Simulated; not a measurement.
# Sensitivity of the G0W0 gap of HfS3 (layers cut from the bulk crystal)

A base run on HfS3 (layers cut from the bulk crystal), then changed inputs.

Method: G0W0 on PBEsol, plane waves, PAW; PAW set soft_1.

This is a report of a sequence of runs, with most program output left out.

In doubt: GW ran without a cut-off Coulomb interaction for the vacuum (step 4), so the values of those runs are not to be relied on.

### Step 1. Starting point

The cell holds 8 atoms: 6 S and 2 Hf. Cell: a = 4.992 Å, b = 3.539 Å, c = 34.800 Å, α = 90.0°, β = 90.0°, γ = 90.0°. It derives from HfS3. Vacuum lies along c.

The structure was relaxed with PBEsol-D3(BJ). The runs that relaxed it are not among those shown. Spin-orbit coupling is left out unless a step names it. The Coulomb interaction is cut off across the vacuum.

### Step 2. The base run: 2×4×1 mesh, 195 empty bands, screening to 27 eV, PAW set soft_1 files

Now the one-shot GW correction: screening in the RPA, then the self-energy of the levels asked for. This step takes PAW set soft_1 files.

Input file input.yaml:

```yaml
crystal:
  lattice:
    - [4.9917651798, 0.0, 0.0]
    - [0.0, 3.5386691292, 0.0]
    - [0.0, 0.0, 34.8]
  atoms:
    - { symbol: S, position: [0.4648247669, 0.75, 0.4163416915] }
    - { symbol: S, position: [0.8839803999, 0.75, 0.4163493427] }
    - { symbol: Hf, position: [0.6743789987, 0.25, 0.4605706274] }
    - { symbol: S, position: [0.1743810998, 0.25, 0.4861492344] }
    - { symbol: S, position: [0.6743778502, 0.75, 0.5138507656] }
    - { symbol: Hf, position: [0.1743799513, 0.75, 0.5394293726] }
    - { symbol: S, position: [0.9647785501, 0.25, 0.5836506573] }
    - { symbol: S, position: [0.3839341831, 0.25, 0.5836583085] }
  periodic: [true, true, false]
kpoints:
  mp_grid: { grid: [2, 4, 1] }
hamiltonian:
  xc: pbesol
  pseudopotentials: { kind: paw, paw: { folder: soft_1 }, xc_functional: pbe }
scf:
  occupations: { method: fixed }
gw:
  n_empty_bands: 195
  ecut_chi: 27.0
  qp_bands: [v2, c2]
  qp_kpoints: band_edges
  screening: { model: contour_deformation }
```

Command:

```
$ dft run input.yaml --threads 4 --pin off --max-ram 17510MiB --backend cpu --events-out ev --progress --plain --runs-dir out
```

Wall time 28 s (4 threads of Intel Xeon 6975P-C (Granite Rapids), shared host); peak memory 2.1 GiB.

Numbers from this step:

| Item | Value |
| --- | --- |
| bands summed | 239 |
| plane waves in the screening matrix | 207 |
| q-points in the mesh | 8 |
| G0W0 gap on the mesh | 1.907 eV |
| k of the valence top | 0, 0, 0 |
| k of the conduction bottom | 0, 0, 0 |
| starting gap on the mesh | 0.9619 eV |
| Z at the valence top | 0.7606 |
| Z at the conduction bottom | 0.7705 |
| least direct G0W0 gap on the computed points | 1.907 eV |

The gap on the mesh goes from 0.96 eV to 1.91 eV, a correction of +0.95 eV. Between the two edge states, bare exchange in place of the xc potential would open the gap by 7.17 eV, and correlation takes back 6.23 eV.

### Step 3. Variant: taller cell

The cell differs from the one that the last finished run ended in (c 34.800 → 46.800 Å).

Input file input.yaml:

```yaml
crystal:
  lattice:
    - [4.9917651798, 0.0, 0.0]
    - [0.0, 3.5386691292, 0.0]
    - [0.0, 0.0, 46.8]
  atoms:
    - { symbol: S, position: [0.4648247669, 0.75, 0.4377925399] }
    - { symbol: S, position: [0.8839803999, 0.75, 0.4377982292] }
    - { symbol: Hf, position: [0.6743789987, 0.25, 0.4706807229] }
    - { symbol: S, position: [0.1743810998, 0.25, 0.4897007127] }
    - { symbol: S, position: [0.6743778502, 0.75, 0.5102992873] }
    - { symbol: Hf, position: [0.1743799513, 0.75, 0.5293192771] }
    - { symbol: S, position: [0.9647785501, 0.25, 0.5622017708] }
    - { symbol: S, position: [0.3839341831, 0.25, 0.5622074601] }
  periodic: [true, true, false]
kpoints:
  mp_grid: { grid: [2, 4, 1] }
hamiltonian:
  xc: pbesol
  pseudopotentials: { kind: paw, paw: { folder: soft_1 }, xc_functional: pbe }
scf:
  occupations: { method: fixed }
gw:
  n_empty_bands: 263
  ecut_chi: 27.0
  qp_bands: [v2, c2]
  qp_kpoints: band_edges
  screening: { model: contour_deformation }
```

The job ended after 45 s (4 threads; peak memory 3.2 GiB; 2.9 min of CPU time).

The G0W0 gap on the mesh is 1.907 eV.

Against the base:

```csv
setting,base,variant
empty bands,195,263
cell height (Å),34.8,46.8
```

```
                                    quantity  variant   base
                    starting gap on the mesh    0.962  0.962
                        G0W0 gap on the mesh    1.907  1.907
least direct G0W0 gap on the computed points    1.907  1.907
                        Z at the valence top    0.761  0.761
                  Z at the conduction bottom    0.771  0.770
```

### Step 4. Variant: repeated sheets, Coulomb interaction not cut

The cell differs from the one that the last finished run ended in (c 46.800 → 29.800 Å).

Input file input.yaml:

```yaml
crystal:
  lattice:
    - [4.9917651798, 0.0, 0.0]
    - [0.0, 3.5386691292, 0.0]
    - [0.0, 0.0, 29.8]
  atoms:
    - { symbol: S, position: [0.4648247669, 0.75, 0.4023050626] }
    - { symbol: S, position: [0.8839803999, 0.75, 0.4023139975] }
    - { symbol: Hf, position: [0.6743789987, 0.25, 0.4539549609] }
    - { symbol: S, position: [0.1743810998, 0.25, 0.4838252804] }
    - { symbol: S, position: [0.6743778502, 0.75, 0.5161747196] }
    - { symbol: Hf, position: [0.1743799513, 0.75, 0.5460450391] }
    - { symbol: S, position: [0.9647785501, 0.25, 0.5976860025] }
    - { symbol: S, position: [0.3839341831, 0.25, 0.5976949374] }
  periodic: [true, true, true]
kpoints:
  mp_grid: { grid: [2, 4, 1] }
hamiltonian:
  xc: pbesol
  pseudopotentials: { kind: paw, paw: { folder: soft_1 }, xc_functional: pbe }
scf:
  occupations: { method: fixed }
gw:
  n_empty_bands: 167
  ecut_chi: 27.0
  qp_bands: [v2, c2]
  qp_kpoints: band_edges
  screening: { model: contour_deformation }
```

The job ended after 17 s (4 threads; peak memory 1.7 GiB; 62 s of CPU time).

Against the base:

```csv
setting,base,variant
empty bands,195,167
cell height (Å),34.8,29.8
Coulomb cut-off,across the vacuum,none
```

| quantity | variant | base |
| --- | --- | --- |
| starting gap on the mesh | 0.962 | 0.962 |
| G0W0 gap on the mesh | 1.907 | 1.907 |
| least direct G0W0 gap on the computed points | 1.907 | 1.907 |
| Z at the valence top | 0.761 | 0.761 |
| Z at the conduction bottom | 0.771 | 0.770 |

### Step 5. What came out

| Item | Value |
| --- | --- |
| base | 1.91 eV, 28 s |
| taller cell | 1.91 eV, 45 s |
| repeated sheets, Coulomb interaction not cut | 1.91 eV, 17 s |

**Reading.** Taller cell: the gap moves by −0.0003 eV. The variant differs from the base in empty bands and cell height together, so the change can't be laid to one of them. Repeated sheets, Coulomb interaction not cut: the gap moves by +0.0002 eV; such settings are too crude to quote. The variant differs from the base in empty bands, cell height and Coulomb cut-off together, so the change can't be laid to one of them. All runs here use a coarse mesh and modest cutoffs; they test settings and are not final values. Mesh or cutoff lie under what a gap needs, so these runs test behaviour and cost; their gaps are not to be quoted. The mesh in the plane is coarse for a sheet; gap and any exciton binding can still move on denser ones. The many-body steps are scalar-relativistic: spin-orbit coupling is not in them.

[Paths, hosts, dates, memory and timing lines, banners, echoed tables and standing remarks are left out of the program output.]

[Logs are printed without paths, hosts, clocks, repeated set-up lines and the standing remarks that a program may print on its own settings, such as how far it seeks lower states.]

[Runs of the session that timed out or met a known fault of the program may be left out.]

[Cells called generated may have been cut or substituted from an entry of the Crystallography Open Database or the Materials Project.]

[Hosts, paths, dates, database ids (printed as entryN), source tags and the programs' standing remarks are cut or masked in the printed files.]
